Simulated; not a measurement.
## Sharvin conductance of Sb (Pm-3m)

Aim: how many channels does Sb (Pm-3m) offer at the Fermi level, and how does that depend on direction?

Program: an electronic-structure code. Level of theory: plane-wave DFT, LDA, fully relativistic PAW files, spin-orbit coupling; ballistic transport by layer matching (Landauer), zero bias. Results are calculated unless marked as measured.

This is not the structure that Sb takes at ambient pressure and room temperature (space group No. 166); it is a model or a phase of other conditions.

## Step 1: The starting structure

Symmetry: Pm-3m, No. 221, cubic system. The conventional cell has a = 3.160 Å, b = 3.160 Å, c = 3.160 Å, α = 90.00°, β = 90.00°, γ = 90.00°. Nearest to Sb lie 6 Sb at 3.16 Å.

## Step 2: Ground state

A single point of the primitive cell comes first: the pressure and the density of states show where the cell and the Fermi level stand.

File input.yaml:

```yaml
crystal:
  lattice:
    - [3.16, 0.0, 0.0]
    - [0.0, 3.16, 0.0]
    - [0.0, 0.0, 3.16]
  atoms:
    - { symbol: Sb, position: [0.0, 0.0, 0.0] }
hamiltonian:
  xc: lda
  pseudopotentials: { kind: paw_fr }
scf:
  occupations: { method: fermi_dirac, width: 0.05 }
magnetization:
  noncollinear: true
  spin_orbit: true
kpoints:
  mp_grid: { grid: [13, 13, 13] }
output:
  dos: { projected: false, e_range: [-8, 6], de: 0.05 }
  forces: true
  stress: true
```

Started as:

```console
$ dft run input.yaml --threads 4 --pin off --max-ram 8192MiB --backend cpu --events-out ev --progress --plain --runs-dir out
```

Numbers of over 12 decimals in the logs are rounded to 6 here.

Output:

```text
Engine: dft, aarch64-unknown-linux-gnu
Pseudopotentials: kind: paw_fr
Pseudopotential: Sb, paw_fr, valence charge 15, recommended cutoff 420 eV (normal), Sb.paw#standard-fr
Functional definition: SPW92
  exchange = slater_x
  correlation = pw_c
non-collinear run that drives no moment, with spin-orbit: no starting moment large enough to seed its density (crystal.atoms[].spin), no starting occupations that ask for one, no magnetisation constraint and no magnetic field, so the semilocal B_xc is pinned to zero
Crystal: 1 atoms, lattice volume = 31.554 Å³
Basis set: ecut = 420 eV, 619 PW (Γ)
Bands: 24, of which v1, the nominal top of the filled ones, is band 15 counted from 1 (14 counted from 0)
Symmetry: 48 space group operations + 48 with time reversal
Magnetic group: BNS 221.93 (UNI 1595), of the structure as read, at distance tolerance 3.2e-5 Å
k-points: 84 of 2197
Projection manifold: j_resolved (fully-relativistic pseudo-atomic orbitals)
Non-local potential: Sb, projectors of the file, l = 0: 2, l = 1: 4, l = 2: 4, l = 3: 4
PAW form: soft (Blöchl's): semilocal exchange-correlation on the pseudo side does not see the compensation charge
PAW frozen core: Sb, regenerated for the run's functional, and the local potential with it (the file was generated under x = pbe(κ = 0.804, μ = 0.219515), c = pbe(β = 0.066725))
PAW one-centre angular grid: Sb, 590 points (default); XC on 64 Gauss nodes
Initial density: superposition of atomic densities (chi_scale 0.1, normalization cell)
Initial wavefunctions: pseudopotential atomic-orbital guess
Functional: x = slater, c = lda
SCF iter   1: F=—  HF=-6338.060483 eV  |F-HF|=—  |Δ(HF+E_count)|=         —  Δρ=1.04e-2  dr2=2.89e-2  dr2_m=0.00e0 (ungated)  ethr=3.10e-3  |M|=0.00e0 ∫|m|=0.00e0 μB  |m|>n=0.0e0 m-floor=0.0e0 τ_xc=0.0e0  β_m=0.30  ⟨swp⟩=9.7  Hψ=6776  notcnv=0  defer=30
preconditioner: auto → none  [metal: Δε(μ)=0.090 eV  Ē_g=11.910 eV  σ=0.050 eV  W_gap=0.41  n_scr=6 (ndim 8)  ℏωp=14.8 eV  f_vac=0.000  D(μ)=0.41/eV (n_scr^D=0)  sad-step TF]
SCF iter   2: F=—  HF=-6338.056677 eV  |F-HF|=—  |Δ(HF+E_count)|=   3.81e-3  Δρ=8.38e-3  dr2=1.91e-2  dr2_m=0.00e0 (ungated)  ethr=1.93e-4  |M|=0.00e0 ∫|m|=0.00e0 μB  |m|>n=0.0e0 m-floor=0.0e0 τ_xc=0.0e0  β_m=0.57  ⟨swp⟩=1.5  Hψ=1420  notcnv=0  defer=210
SCF iter   3: F=—  HF=-6338.054416 eV  |F-HF|=—  |Δ(HF+E_count)|=   2.26e-3  Δρ=2.79e-3  dr2=2.48e-3  dr2_m=0.00e0 (ungated)  ethr=1.27e-4  |M|=0.00e0 ∫|m|=0.00e0 μB  |m|>n=0.0e0 m-floor=0.0e0 τ_xc=0.0e0  β_m=0.61  ⟨swp⟩=2.0  Hψ=1690  notcnv=0  defer=210
SCF iter   4: F=—  HF=-6338.053390 eV  |F-HF|=—  |Δ(HF+E_count)|=   1.03e-3  Δρ=1.42e-3  dr2=6.27e-4  dr2_m=0.00e0 (ungated)  ethr=1.66e-5  |M|=0.00e0 ∫|m|=0.00e0 μB  |m|>n=0.0e0 m-floor=0.0e0 τ_xc=0.0e0  β_m=0.81  ⟨swp⟩=2.0  Hψ=1470  notcnv=0  defer=210
SCF iter   5: F=—  HF=-6338.053046 eV  |F-HF|=—  |Δ(HF+E_count)|=   3.44e-4  Δρ=6.99e-5  dr2=1.89e-6  dr2_m=0.00e0 (ungated)  ethr=4.18e-6  |M|=0.00e0 ∫|m|=0.00e0 μB  |m|>n=0.0e0 m-floor=0.0e0 τ_xc=0.0e0  β_m=0.89  ⟨swp⟩=2.0  Hψ=1470  notcnv=0  defer=210
SCF iter   6: F=—  HF=-6338.053044 eV  |F-HF|=—  |Δ(HF+E_count)|=   1.91e-6  Δρ=3.75e-5  dr2=4.66e-7  dr2_m=0.00e0 (ungated)  ethr=1.26e-8  |M|=0.00e0 ∫|m|=0.00e0 μB  |m|>n=0.0e0 m-floor=0.0e0 τ_xc=0.0e0  β_m=0.92  ⟨swp⟩=2.8  Hψ=1428  notcnv=0  defer=210
SCF iter   7: F=-6338.053044 eV  HF=-6338.053044 eV  |F-HF|=1.79e-8  |Δ(HF+E_count)|=   2.74e-7  Δρ=7.04e-6  dr2=1.65e-8  dr2_m=0.00e0 (ungated)  ethr=6.67e-10  |M|=0.00e0 ∫|m|=0.00e0 μB  |m|>n=0.0e0 m-floor=0.0e0 τ_xc=0.0e0  ⟨swp⟩=8.6  Hψ=5686  notcnv=0
SCF 1 converged in 7 iterations: F = -6338.053044 eV  dr2 = 1.65e-8
  greatest PAW one-centre occupation: 0.997 electrons in one spin orbital (limit 2), on the Sb atom at site 0 (counted from 0), in its partial waves of l = 2
SCF converged after 7 iterations
Magnetization: |M| = 0.0000 μB,  M = (+0.0000, +0.0000, +0.0000) μB
Absolute magnetization: 0.0000 μB (∫|m|)
  site 0: m = (+0.0000, +0.0000, +0.0000) μB, |m| = 0.0000 μB  (R = 1.30 Å)
Free energy (F): -6338.053044 eV
Harris-Foulkes:  -6338.053044 eV  (|F-HF|=1.79e-8)
Internal energy: -6338.049704 eV  (E = F + TS)
E sigma→0 (E₀):  -6338.051374 eV
Entropy (-TS):   -0.003340 eV (-3.340 meV/atom)
Fermi energy:    8.853521 eV
--- Per-component energies (eV) ---
  E_band       = -181.602798
  E_kinetic    = 207.246175
  E_local      = -1619.098672  (includes V_loc(G=0)·N_el)
  E_nonlocal   = 366.354055
  E_hartree    = 727.718160
  E_xc         = -137.567939
  E_vxc        = -96.821824  (∫ρ·V_xc dr)
  E_paw        = -4428.739088  (= ΣΔE_a)
  E_vpaw       = -494.725840  (= ΣTr[D̂ρ^β])
  E_aug_tail   = -0.000002  (compensation charges beyond the density's cutoff)
  E_ewald      = -1454.528087
  E_core_change = 0.565694  (= ΣΔE_core)
  E_smearing   = -0.003340  (= −TS)
  E_closure    = 0.000000  (closes the sum)
  Σ components = -6338.053044   (vs F -6338.053044, Δ=0.00e0)
--- Forces (eV/Å), atoms counted from 1 ---
  atom   1  Sb    -0.00000000     0.00000000    -0.00000000
  max |Σ_I F_I| component: 5.63e-29 eV/Å
--- Stress (GPa, compression-positive) ---
       -5.760928       0.000000       0.000000
        0.000000      -5.760928       0.000000
        0.000000       0.000000      -5.760928
  P = ⅓ Tr σ = -5.7609 GPa (-57.609 kbar)
--- Band table (eV; the first three rows and the last of 84) ---
  k-point 0: bands = [... 11 lower, -3.1919, 11.2414, 11.2414, 12.1866, 12.1866, 12.1866, 12.1866, 15.9773, ... 5 higher]
  k-point 1: bands = [... 11 lower, -3.1116, 10.7220, 10.7220, 11.8049, 11.8049, 12.2662, 12.2662, 16.0473, ... 5 higher]
  k-point 2: bands = [... 11 lower, -2.8736, 9.1040, 9.1040, 11.8890, 11.8890, 12.4978, 12.4978, 16.2563, ... 5 higher]
  k-point 83: bands = [... 11 lower, 3.5551, 6.8447, 6.8447, 7.5702, 7.5702, 7.6494, 7.6494, 13.7520, ... 5 higher]
```

It took 3.5 s on 4 threads of Arm Neoverse V2, shared host; peak memory 0.46 GiB.

This step gave:

```
free energy             : -6338.0530 eV
energy at zero smearing : -6338.0514 eV
Fermi energy            : 8.854 eV
pressure                : -5.761 GPa
```

The density of states has structure finer than the step of the table below, so its rows give means over 0.5 eV, whole bins alone (the curve runs from -8 to 5.5 eV). Peaks (eV: height): -3.45: 0.906, -2.10: 0.881, -1.30: 0.791, 1.00: 0.641, 3.40: 0.890, 4.45: 0.943.

Cut short of the highest computed levels, where the bands run out. Density of states against energy, zero at the Fermi level; means over each step:

```csv
energy (eV),density of states (states/eV a cell)
-7.5,0.286
-7.0,0.156
-6.5,0.0930
-6.0,0.0526
-5.5,0.0227
-5.0,0.116
-4.5,0.301
-4.0,0.453
-3.5,0.732
-3.0,0.777
-2.5,0.803
-2.0,0.720
-1.5,0.687
-1.0,0.640
-0.5,0.561
0.0,0.554
0.5,0.544
1.0,0.540
1.5,0.530
2.0,0.527
2.5,0.623
3.0,0.720
3.5,0.818
4.0,0.813
4.5,0.897
5.0,0.639
```

The pressure of -5.8 GPa shows that this functional would shrink the cell, by an amount that the stiffness sets; the lattice is kept as given.

## Step 3: Current along the normal of (100)

The cell is set up so that its first two vectors span the (100) plane. A perfect crystal passes every channel, so the count of right-moving states at the Fermi level is the result. The mesh across the current, 24×24, is finer than the density's, because channels open and close sharply across the zone. Energies from -0.27 to 0.27 eV in steps of 0.036 eV cover the slope of the Fermi function at 300 K, so the program can form a conductance.

Edit input.yaml of step 2 so:

```diff
@@ -18,4 +18,6 @@
 output:
-  dos: { projected: false, e_range: [-8, 6], de: 0.05 }
-  forces: true
-  stress: true
+  transmission:
+    leads: [[0, 0]]
+    kmesh: [24, 24]
+    e_range: [-0.27, 0.27]
+    de: 0.036
```

Output:

```text
[...]
Crystal: 1 atoms, lattice volume = 31.554 Å³
Basis set: ecut = 420 eV, 619 PW (Γ)
Bands: 24, of which v1, the nominal top of the filled ones, is band 15 counted from 1 (14 counted from 0)
Symmetry: 48 space group operations + 48 with time reversal
[...]
k-points: 84 of 2197
Projection manifold: j_resolved (fully-relativistic pseudo-atomic orbitals)
[...]
SCF iter   1: F=—  HF=-6338.060483 eV  |F-HF|=—  |Δ(HF+E_count)|=         —  Δρ=1.04e-2  dr2=2.89e-2  dr2_m=0.00e0 (ungated)  ethr=3.10e-3  |M|=0.00e0 ∫|m|=0.00e0 μB  |m|>n=0.0e0 m-floor=0.0e0 τ_xc=0.0e0  β_m=0.30  ⟨swp⟩=9.7  Hψ=6776  notcnv=0  defer=30
[...]
SCF iter   7: F=-6338.053044 eV  HF=-6338.053044 eV  |F-HF|=1.79e-8  |Δ(HF+E_count)|=   2.74e-7  Δρ=7.04e-6  dr2=1.64e-8  dr2_m=0.00e0 (ungated)  ethr=6.67e-10  |M|=0.00e0 ∫|m|=0.00e0 μB  |m|>n=0.0e0 m-floor=0.0e0 τ_xc=0.0e0  ⟨swp⟩=6.7  Hψ=4908  notcnv=0
SCF 1 converged in 7 iterations: F = -6338.053044 eV  dr2 = 1.64e-8
[...]
transmission: 40 of 364 steps passed
transmission: 76 of 364 steps passed
[...]
transmission: 364 of 364 steps passed
SCF converged after 7 iterations
Magnetization: |M| = 0.0000 μB,  M = (+0.0000, +0.0000, +0.0000) μB
Absolute magnetization: 0.0000 μB (∫|m|)
  site 0: m = (+0.0000, +0.0000, +0.0000) μB, |m| = 0.0000 μB  (R = 1.30 Å)
Free energy (F): -6338.053044 eV
[...]
Internal energy: -6338.049704 eV  (E = F + TS)
E sigma→0 (E₀):  -6338.051374 eV
Entropy (-TS):   -0.003340 eV (-3.340 meV/atom)
Fermi energy:    8.853521 eV
[...]
--- Band table (eV; the first three rows and the last of 84) ---
  k-point 0: bands = [... 11 lower, -3.1919, 11.2414, 11.2414, 12.1866, 12.1866, 12.1866, 12.1866, 15.9773, ... 5 higher]
  k-point 1: bands = [... 11 lower, -3.1116, 10.7220, 10.7220, 11.8049, 11.8049, 12.2662, 12.2662, 16.0473, ... 5 higher]
  k-point 2: bands = [... 11 lower, -2.8736, 9.1040, 9.1040, 11.8890, 11.8890, 12.4978, 12.4978, 16.2563, ... 5 higher]
  k-point 83: bands = [... 11 lower, 3.5551, 6.8447, 6.8447, 7.5702, 7.5702, 7.6494, 7.6494, 13.7520, ... 5 higher]
--- Transmission ---
  basis      : 89 plane waves across, 4 finite elements along
  points     : 91, standing for a mesh of 24 x 24
  filling    : by the input's occupations and mesh, since the crystals that have channels conduct as metals do. If one of these is a semiconductor, that mesh has misplaced its level
  energies   : 16 from -0.270000 to 0.270000 eV about the Fermi level, 0.036000 eV apart; the leads are filled to 0.000000 eV, and channels, transmission and decay are at 0.018000 eV
  crystal 0  : Sb1, at the sites [0, 0], period 3.1600 Å: whole cells are its period
    offset         : up to 0.0000 Å between an atom of the period and one for which it stands
    filled         : 57.1 meV over the level at which it is neutral
    channels       : 2.319444e0 of both spins
    conductance    : 8.9097e14 S/m² at 300 K; may be off by some 0.0 % by where its bands' edges are placed, 9.9 % from the k-mesh, 2.4 % from the distance to neutral
    slowest decay  : 0.0324 /Å at (0.3333, 0.2500)
```

Run time: 94 s. Hardware: 4 threads; peak memory 0.5 GiB.

Numbers from this step:

| Item | Value |
| --- | --- |
| cell area | 9.986 Å² |
| ballistic conductance of the lead | 8.91e14 S/m² |
| estimated errors of the lead's conductance | 0, 9.9, 2.4 % (band edges, k-mesh, distance from neutral) |
| lead conductance per cell | 1.148 G₀ |

Both spins together. The open channels, zone mean, lead by energy, zero at the Fermi level:

```csv
energy (eV),"open channels, zone mean, lead"
-0.270,2.17
-0.234,2.06
-0.198,2.08
-0.162,2.12
-0.126,2.26
-0.090,2.19
-0.054,2.22
-0.018,2.26
0.018,2.32
0.054,2.38
0.090,2.44
0.126,2.43
0.162,2.49
0.198,2.46
0.234,2.40
0.270,2.29
```

Open channels over k1 and k2. At -0.0180 eV from the Fermi level (the log's summary may quote the solved energy on the other side of it), spin spinor.

Ten even steps from '0' (0.00) to '9' (6.00):
```
333300333333333333300333
333360633333333333606333
333360633333333333606333
006666033333333333066660
000066033333333333066000
336600396666666669300663
333333930666666603933333
333333603336663330633333
333333663333333336633333
333333663333333336633333
333333666333333366633333
333333666333333366633333
333333666333333366633333
333333663333333336633333
333333663333333336633333
333333603336663330633333
333333930666666603933333
336600396666666669300663
000066033333333333066000
006666033333333333066660
333360633333333333606333
333360633333333333606333
333300333333333333300333
333300333333333333300333
```
Columns: k1 (b1) from -0.5 to 0.458; rows upwards: k2 (b2) from -0.5 to 0.458.

Spin spinor, k parallel (0, 0); listed up to 1.5 Å⁻¹. The Im kz of the slowest decaying states by energy, zero at the Fermi level:

```csv
energy (eV),decay 1 (Å⁻¹),decay 2 (Å⁻¹)
-0.270,0.873,0.937
-0.234,0.868,0.933
-0.198,0.864,0.929
-0.162,0.859,0.925
-0.126,0.854,0.921
-0.090,0.849,0.916
-0.054,0.844,0.912
-0.018,0.839,0.908
0.018,0.834,0.904
0.054,0.829,0.899
0.090,0.824,0.895
0.126,0.819,0.890
0.162,0.814,0.886
0.198,0.809,0.881
0.234,0.804,0.877
0.270,0.798,0.872
```

Slowest decay crystal 0 over k1 and k2. At -0.0180 eV from the Fermi level (the log's summary may quote the solved energy on the other side of it), spin spinor.

Ten even steps from '_' (0.0000) to '@' (0.0643):
```
________--##__________________________##--______
__________@@__________________________@@________
__________%%__________________________%%________
##--________::______________________::________--
++##@@%%____##______________________##____%%@@##
________::##__________________________##::______
________________##______________##______________
______________##__________________##____________
________________________________________________
________________________________________________
________________________________________________
________________________________________________
________________________________________________
________________________________________________
________________________________________________
______________##__________________##____________
________________##______________##______________
________::##__________________________##::______
++##@@%%____##______________________##____%%@@##
##--________::______________________::________--
__________%%__________________________%%________
__________@@__________________________@@________
________--##__________________________##--______
________##++__________________________++##______
```
Columns: k1 (b1) from -0.5 to 0.458; rows upwards: k2 (b2) from -0.5 to 0.458.

The program's largest error estimate for it is 9.9 %, from the k-mesh.

By hand: G/A = G0 N/A = 7.748×10⁻⁵ S × 1.148 / 9.986×10⁻²⁰ m² = 0.891×10¹⁵ S/m², with N the thermal mean of the channels per spin.

(Continued in part 2 of 2.)

[Logs are printed without paths, hosts, clocks, repeated set-up lines and the standing remarks that a program may print on its own settings, such as how far it seeks lower states.]

[Hosts, paths, dates, database ids (printed as entryN), source tags and the programs' standing remarks are cut or masked in the printed files.]
